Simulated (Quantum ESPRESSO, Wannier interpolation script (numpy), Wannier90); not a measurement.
# MnSe: cost and accuracy of the Hall conductivities, part 2 of 2

Cheaper and tighter settings are run for MnSe. Which results move, and what do they cost?

Quantum ESPRESSO and Wannier90; PBE, plane waves, spinors with spin–orbit coupling; Wannier interpolation.

So far. Step 7 (The state with spin–orbit coupling, Quantum ESPRESSO): Against the run before, the free energy moves by -132 meV an atom.

The database entry behind the starting cell is an old determination (1938), so it need not match the best structure at ambient conditions.

### 9. Berry-phase sums

Level of this step: Wannier interpolation of PBE plane-wave DFT on spinors with spin-orbit coupling, PseudoDojo norm-conserving fully relativistic potentials; rigid bands, intrinsic parts; majority spin along the axis (Wannier interpolation script (numpy)).

The same sums are made on Wannier90's model.

File berry.in:

```
seed = w
model = wannier90
reduce_mesh = true
fermi_energy = 8.63446
temperature = 300
threads = 4
electrons = 13
moments = 0.000 4.238 -0.000  0.000 0.092 -0.000
meshes = 28 28 28  64 64 64  92 92 92
outer_window = -5.56 19.23
frozen_window = -5.56 11.56
broadening = 0.05
plane = -0.0 -0.5 -0.5  0 1 0  0 0 1
plane_points = 61
node_window = 0.2
node_mesh = 14
```

Run with:

```console
python berry.py berry.in
```

What it wrote:

```text
Wannier interpolation of Berry-phase quantities

 bands 32, functions 20, k-points 64 (4 4 4), neighbours 8
 states in the outer window: 26 to 31; frozen: 17 to 19
 subspace: Omega_I = 22.0380 A^2 [...]; least singular value of the projections 4.59e-10; [...]; share on the trial orbitals 0.9299
 total spread 27.0895 A^2
   n      centre (A)                     spread (A^2)
   1   -0.3106    0.3001   -0.3104     3.2555
   2    0.8579   -0.8530    0.8577     3.2888
   3    0.0002   -0.0004    0.0019     0.8252
   4    0.0004   -0.0003    0.0021     0.8251
   5   -0.0025    0.0022   -0.0028     0.8520
   6   -0.0027    0.0025   -0.0024     0.8517
[...]
sums are averaged over 8 operations of the point group (4 with time reversal)
 Fermi level of the model for 13 electrons at 300 K: 8.6488 eV (+14 meV from the typed one)
 model ready after 11 s

 anomalous Hall conductivity at the Fermi level (S/cm)
   mesh            T = 0: yz          zx          xy    |  T: yz          zx          xy       seconds   points summed
   28   28   28          0.0       -29.3         0.0  |         0.0       -38.6         0.0       9.9     21952
   64   64   64          0.0       -21.1         0.0  |         0.0       -34.7         0.0      11.3     37696
   92   92   92          0.0       -23.4         0.0  |         0.0       -36.1         0.0      33.1    106368
 mesh 28 28 28: spin Hall z:xy x:yz y:zx      10.5      -3.5       9.8; orbital     -83.5     -45.5     -46.9; Nernst   0.000   0.306   0.000
 mesh 64 64 64: spin Hall z:xy x:yz y:zx      16.3      -1.4       5.8; orbital     -84.7     -54.2     -42.8; Nernst   0.000   0.370   0.000
 mesh 92 92 92: spin Hall z:xy x:yz y:zx      15.7      -0.6       6.3; orbital     -85.7     -55.3     -43.4; Nernst   0.000   0.308   0.000
 largest part removed by the averaging on the shifted mesh 28 28 28 (noise of model and mesh): ahc 29, shc 24, ohc 15

 at the Fermi level, T = 300 K: states below 13.000, density of states 0.837 /eV a cell
 anomalous Nernst conductivity yz zx xy (A/(m K)):     0.000     0.308     0.000
 plasma energies xx yy zz (eV):    1.096    1.111    1.096
 spin moment of the model (muB):    0.000    4.947    0.000
 orbital moment about the atoms (muB):   0.0000   0.0193   0.0000
 spin Hall conductivity ((hbar/e) S/cm); rows current, columns field
   x         0.0        0.0        0.0
             0.0        0.0       -0.6
             0.0      -15.7        0.0
   y         0.0        0.0       -6.3
             0.0        0.0        0.0
             6.3        0.0        0.0
   z         0.0       15.7        0.0
             0.6        0.0        0.0
             0.0        0.0        0.0
 orbital (atom-centred) Hall conductivity ((hbar/e) S/cm); rows current, columns field
   x         0.0        0.0        0.0
             0.0        0.0      -55.3
             0.0       85.7        0.0
   y         0.0        0.0       43.4
             0.0        0.0        0.0
           -43.4        0.0        0.0
   z         0.0      -85.7        0.0
            55.3        0.0        0.0
             0.0        0.0        0.0
 Berry curvature dipole D_ab:   0.0018   0.0000   0.0000   0.0000   0.0000   0.0000   0.0000   0.0000  -0.0018

[...]
curvature map on 61 x 61 points: largest |Omega| x y z (A^2)      462.6      207.5      217.5

 touching points of neighbouring bands within 0.2 eV: 1 found (1 s; the search isn't exhaustive)
    k (fractional)              lower band  E-EF (eV)  Chern number
   0.0238   0.0068   0.0369       11       0.088       -1

 done after 67 s
```

Elapsed: 68 s, on 4 threads of Intel Xeon at 2.70GHz, shared host; peak memory 0.15 GiB; 3.8 min of CPU time.

The model follows the run's bands within 1.5 eV of the Fermi energy to 24 meV r.m.s. and 171 meV at worst, inside the 50 and 400 meV that were set as limits.

On the meshes from coarse to fine the Hall conductivity along the spin axis at 300 K reads -39, -35 and -36 S/cm. The last step changes it by about 4 %.

On the meshes from coarse to fine the spin Hall component y:zx at 300 K reads 10, 6 and 6 (hbar/e) S/cm. The value is small, and the last step changes it by about 0.5.

### 10. SCF on spinors, Quantum ESPRESSO

The chain is run anew with the cutoff, the self-consistent mesh and the Wannier mesh raised together, so their effects aren't told apart.

Starting order: parallel moments, majority spin along (0.00, 1.00, 0.00).

File scf.in:

```
&control
  calculation = 'scf', prefix = 'w', outdir = './tmp', pseudo_dir = './pseudo'
/
&system
  ibrav = 0, nat = 2, ntyp = 2
  ecutwfc = 96
  occupations = 'smearing', smearing = 'fd', degauss = 0.003675
  nbnd = 41
  noncolin = .true., lspinorb = .true.
  starting_magnetization(1) = 0.450, angle1(1) = 90.0000, angle2(1) = 90.0000
/
&electrons
  conv_thr = 1e-09, mixing_beta = 0.4, mixing_mode = 'plain', electron_maxstep = 100
/
CELL_PARAMETERS angstrom
 0.00000000 2.91000000 2.91000000
 2.91000000 0.00000000 2.91000000
 2.91000000 2.91000000 0.00000000
ATOMIC_SPECIES
 Mn 1.0 Mn.upf
 Se 1.0 Se.upf
ATOMIC_POSITIONS crystal
 Mn 0.00000000 0.00000000 0.00000000
 Se 0.25000000 0.25000000 0.25000000
K_POINTS automatic
 8 8 8 0 0 0
```

Run with:

```console
OMP_NUM_THREADS=1 mpirun -n 4 pw.x -nk 4 -in scf.in > scf.out
```

What it wrote:

```text
[excerpt: banner, timings and solver notes left out]
[banner, memory and clock lines left out]
     bravais-lattice index     =            0
     lattice parameter (alat)  =       7.7769  a.u.
     unit-cell volume          =     332.5872 (a.u.)^3
     number of atoms/cell      =            2
     number of atomic types    =            2
     number of electrons       =        31.00
[...]
xc contribution           =     -85.17122485 Ry
     ewald contribution        =    -235.51549340 Ry
     total magnetization       =    -0.00     4.92     0.00 Bohr mag/cell
     absolute magnetization    =     4.92 Bohr mag/cell
     convergence has been achieved in  10 iterations
     XML data file, charge density, pseudopotentials, collected wavefunctions
                                        0.00s GPU  (    1034 calls)
                                        0.00s GPU  (    1034 calls)
[key lines of the parts left out:]
!    total energy              =    -460.29581961 Ry
the Fermi energy is     8.6358 ev
```

It took 3.7 min on 4 MPI ranks.

Numbers from this step:

* Fermi energy: 8.636 eV
* magnetization: 0, 4.92, 0 μB
* absolute magnetization: 4.92 μB

The run ends ferromagnetic, in the typed pattern.

Against the run before, the free energy moves by -13 meV an atom.

### 11. Subspace and localisation

Wannier90 is run for this member, with up to 200 localisation steps.

File w.win:

```
num_wann = 20
num_bands = 32
exclude_bands = 1-18
dis_win_max = 19.44
dis_froz_max = 11.52
dis_num_iter = 200
dis_conv_tol = 1e-7
dis_mix_ratio = 0.8
num_iter = 200
conv_tol = 1e-6
conv_window = 4
num_print_cycles = 50
guiding_centres = true
spinors = true
spn_formatted = true
write_u_matrices = true
begin projections
f=0.000000,0.000000,0.000000:s;d
f=0.250000,0.250000,0.250000:s;p
end projections
begin unit_cell_cart
ang
 0.00000000 2.91000000 2.91000000
 2.91000000 0.00000000 2.91000000
 2.91000000 2.91000000 0.00000000
end unit_cell_cart
begin atoms_frac
Mn 0.00000000 0.00000000 0.00000000
Se 0.25000000 0.25000000 0.25000000
end atoms_frac
mp_grid = 5 5 5
begin kpoints
 0.0000000000 0.0000000000 0.0000000000
 0.0000000000 0.0000000000 0.2000000000
 0.0000000000 0.0000000000 0.4000000000
 ... (the rest of the uniform mesh)
end kpoints
```

Run with:

```console
OMP_NUM_THREADS=1 mpirun -n 4 wannier90.x w > wannier90.out
```

What it wrote:

```text
[excerpt: banners, tables of k-points and intermediate centres left out]
                                    SYSTEM
                                    ------
                              Lattice Vectors (Ang)
                    a_1     0.000000   2.910000   2.910000
                    a_2     2.910000   0.000000   2.910000
                    a_3     2.910000   2.910000   0.000000
                   Unit Cell Volume:      49.28434  (Ang^3)
                        Reciprocal-Space Vectors (Ang^-1)
                    b_1    -1.079585   1.079585   1.079585
[...]
 All done: wannier90 exiting
```

Read from the output:

* gauge-invariant spread: 24.93 Å²
* diagonal spread: 0.1907 Å²
* off-diagonal spread: 7.657 Å²
* total spread: 32.77 Å²

Interpolated by postw90 (geninterp) along a path through the zone, the model misses the run's bands near the Fermi energy by 16 meV r.m.s. (177 meV at most).

### 12. Sums over the zone

The same sums are made on Wannier90's model.

File berry.in:

```
seed = w
model = wannier90
reduce_mesh = true
fermi_energy = 8.63581
temperature = 300
threads = 4
electrons = 13
moments = -0.000 4.236 0.000  -0.000 0.090 0.000
meshes = 30 30 30  60 60 60  95 95 95
outer_window = -5.56 19.44
frozen_window = -5.56 11.52
broadening = 0.05
plane = -0.0 -0.5 -0.5  0 1 0  0 0 1
plane_points = 61
node_window = 0.2
node_mesh = 14
```

Run with:

```console
python berry.py berry.in
```

What it wrote:

```text
Wannier interpolation of Berry-phase quantities

 bands 32, functions 20, k-points 125 (5 5 5), neighbours 8
 states in the outer window: 28 to 31; frozen: 17 to 19
 subspace: Omega_I = 24.9269 A^2 [...]; least singular value of the projections 3.41e-02; [...]; share on the trial orbitals 0.9689
 total spread 32.7746 A^2
   n      centre (A)                     spread (A^2)
   1    0.0012    0.0000    0.0000     4.4673
   2   -0.0012    0.0000    0.0000     4.4673
   3    0.0000    0.0000    0.0000     0.8030
   4    0.0000    0.0000    0.0000     0.8030
   5    0.0002    0.0000    0.0000     0.9125
   6   -0.0002    0.0000    0.0000     0.9125
[...]
sums are averaged over 8 operations of the point group (4 with time reversal)
 Fermi level of the model for 13 electrons at 300 K: 8.6542 eV (+18 meV from the typed one)
 model ready after 10 s

 anomalous Hall conductivity at the Fermi level (S/cm)
   mesh            T = 0: yz          zx          xy    |  T: yz          zx          xy       seconds   points summed
   30   30   30          0.0       -20.9         0.0  |         0.0       -34.5         0.0       8.7     27000
   60   60   60          0.0       -27.1         0.0  |         0.0       -32.6         0.0      10.7     32750
   95   95   95          0.0       -23.7         0.0  |         0.0       -32.8         0.0      32.4    119375
 mesh 30 30 30: spin Hall z:xy x:yz y:zx       3.6      -0.3      12.1; orbital    -102.6     -32.4     -52.0; Nernst   0.000   0.361   0.000
 mesh 60 60 60: spin Hall z:xy x:yz y:zx       3.6      -0.3      11.3; orbital    -102.9     -32.2     -52.9; Nernst   0.000   0.332   0.000
 mesh 95 95 95: spin Hall z:xy x:yz y:zx       3.6      -0.3      11.3; orbital    -103.2     -32.3     -52.8; Nernst   0.000   0.340   0.000
 largest part removed by the averaging on the shifted mesh 30 30 30 (noise of model and mesh): ahc 1, shc 1, ohc 4

 at the Fermi level, T = 300 K: states below 13.000, density of states 0.834 /eV a cell
 anomalous Nernst conductivity yz zx xy (A/(m K)):     0.000     0.340     0.000
 plasma energies xx yy zz (eV):    1.032    1.051    1.032
 spin moment of the model (muB):    0.000    4.952    0.000
 orbital moment about the atoms (muB):   0.0000   0.0199   0.0000
 spin Hall conductivity ((hbar/e) S/cm); rows current, columns field
   x         0.0        0.0        0.0
             0.0        0.0       -0.3
             0.0       -3.6        0.0
   y         0.0        0.0      -11.3
             0.0        0.0        0.0
            11.3        0.0        0.0
   z         0.0        3.6        0.0
             0.3        0.0        0.0
             0.0        0.0        0.0
 orbital (atom-centred) Hall conductivity ((hbar/e) S/cm); rows current, columns field
   x         0.0        0.0        0.0
             0.0        0.0      -32.3
             0.0      103.2        0.0
   y         0.0        0.0       52.8
             0.0        0.0        0.0
           -52.8        0.0        0.0
   z         0.0     -103.2        0.0
            32.3        0.0        0.0
             0.0        0.0        0.0
 Berry curvature dipole D_ab:   0.0013   0.0000   0.0000   0.0000   0.0000   0.0000   0.0000   0.0000  -0.0013

[...]
curvature map on 61 x 61 points: largest |Omega| x y z (A^2)      182.6      146.1      153.5

 touching points of neighbouring bands within 0.2 eV: 1 found (1 s; the search isn't exhaustive)
    k (fractional)              lower band  E-EF (eV)  Chern number
   0.0244   0.0000   0.0244       11       0.094       -1

 done after 65 s
```

It took 65 s on 4 threads; peak memory 0.21 GiB.

The model follows the run's bands within 1.5 eV of the Fermi energy to 16 meV r.m.s. and 177 meV at worst, inside the 50 and 400 meV that were set as limits.

On the meshes from coarse to fine the Hall conductivity along the spin axis at 300 K reads -34, -33 and -33 S/cm. The last step changes it by under 1 %, so at the Fermi energy the sum has settled for this model.

On the meshes from coarse to fine the spin Hall component y:zx at 300 K reads 12, 11 and 11 (hbar/e) S/cm. The value is small.

### 13. The runs together

```csv
run,Hall conductivity along the spin axis (S/cm),spin Hall conductivity ((hbar/e) S/cm),"miss along the path near the Fermi energy, r.m.s. (eV)"
"979.6 eV, SCF 5×5×5, Wannier 4×4×4",-23,6,0.0189
"1115.7 eV, SCF 6×6×6, Wannier 4×4×4",-36,6,0.024
"1306.1 eV, SCF 8×8×8, Wannier 5×5×5",-33,11,0.0163
```

The runs together. Anomalous Hall conductivity against shift of the Fermi energy, zero at the neutral filling:

| shift of the Fermi energy (eV) | 979.6 eV, SCF 5×5×5, Wannier 4×4×4 (S/cm) | 1115.7 eV, SCF 6×6×6, Wannier 4×4×4 (S/cm) | 1306.1 eV, SCF 8×8×8, Wannier 5×5×5 (S/cm) |
| --- | --- | --- | --- |
| -1.50 | -163 | -142 | -135 |
| -1.40 | -201 | -160 | -164 |
| -1.30 | -242 | -192 | -205 |
| -1.20 | -285 | -225 | -261 |
| -1.10 | -329 | -258 | -333 |
| -1.00 | -365 | -297 | -404 |
| -0.90 | -311 | -315 | -356 |
| -0.80 | -105 | -148 | -133 |
| -0.65 | 1.4 | -10.7 | -19.6 |
| -0.55 | 13.5 | 11.1 | -0.9 |
| -0.45 | 16.9 | 21.3 | 6.8 |
| -0.35 | 16.6 | 24.1 | 8.6 |
| -0.25 | 13.7 | 10.5 | 6.3 |
| -0.15 | 7.6 | -4.3 | -0.4 |
| -0.05 | -6.2 | -20.6 | -15.4 |
| 0.00 | -22.9 | -36.1 | -32.8 |
| 0.05 | -50.9 | -63 | -62 |
| 0.15 | -101 | -96.1 | -105 |
| 0.25 | -84 | -75.7 | -85.5 |
| 0.35 | -92.3 | -90.2 | -99.5 |
| 0.45 | -147 | -146 | -161 |
| 0.55 | -288 | -287 | -314 |
| 0.65 | -510 | -503 | -486 |
| 0.80 | -567 | -630 | -620 |
| 0.90 | -32.6 | -13.1 | 63.4 |
| 1.00 | 499 | 540 | 546 |
| 1.10 | 272 | 246 | 245 |
| 1.20 | 77.7 | 84 | 62.9 |
| 1.30 | 81.1 | 89 | 51.6 |
| 1.40 | 116 | 131 | 160 |
| 1.50 | 195 | 209 | 247 |

### 14. Outcome

| Quantity | Value |
| --- | --- |
| Hall conductivity along the spin axis, 979.6 eV, SCF 5×5×5, Wannier 4×4×4 | -23 S/cm |
| Hall conductivity along the spin axis, 1115.7 eV, SCF 6×6×6, Wannier 4×4×4 | -36 S/cm, in doubt |
| Hall conductivity along the spin axis, 1306.1 eV, SCF 8×8×8, Wannier 5×5×5 | -33 S/cm |

What this shows: From the first to the last of the runs compared the Hall conductivity along the spin axis goes from -23 to -33 S/cm; the last two runs agree within 10 %. In doubt for 1115.7 eV, SCF 6×6×6, Wannier 4×4×4: the Hall value (on the coarsest mesh the averaging over the point group removed a part that isn't small against it; a trial orbital is missing at some k-point) and the spin Hall value (on the coarsest mesh the averaging over the point group removed a part that isn't small against it; a trial orbital is missing at some k-point). The spin Hall value goes 6 → 6? → 11 (? marks a value in doubt). The net moment goes 4.93 → 4.93 → 4.92 μB, and the miss along the path 19 → 24 → 16 meV. Only the intrinsic part is computed; wherever there are carriers, scattering adds side-jump and skew parts of either sign. The typed magnetic state was kept; it was not shown to be the lowest, and a real sample may order otherwise.

[Logs and program files are shortened in this print: banners, set-up blocks, solver, clock and traceback lines can be left out without a mark of their own.]

[Logs are printed without paths, hosts, clocks, repeated set-up lines and the standing remarks that a program may print on its own settings, such as how far it seeks lower states.]

[Hosts, paths, dates, database ids (printed as entryN), source tags and the programs' standing remarks are cut or masked in the printed files.]

[Where a cell is said to come from a database of computed structures, the database is the Materials Project.]

[Lattice constants of own cells that a recipe calls measured were typed without a cited source.]

[This study's Quantum ESPRESSO runs used version 7.5.]
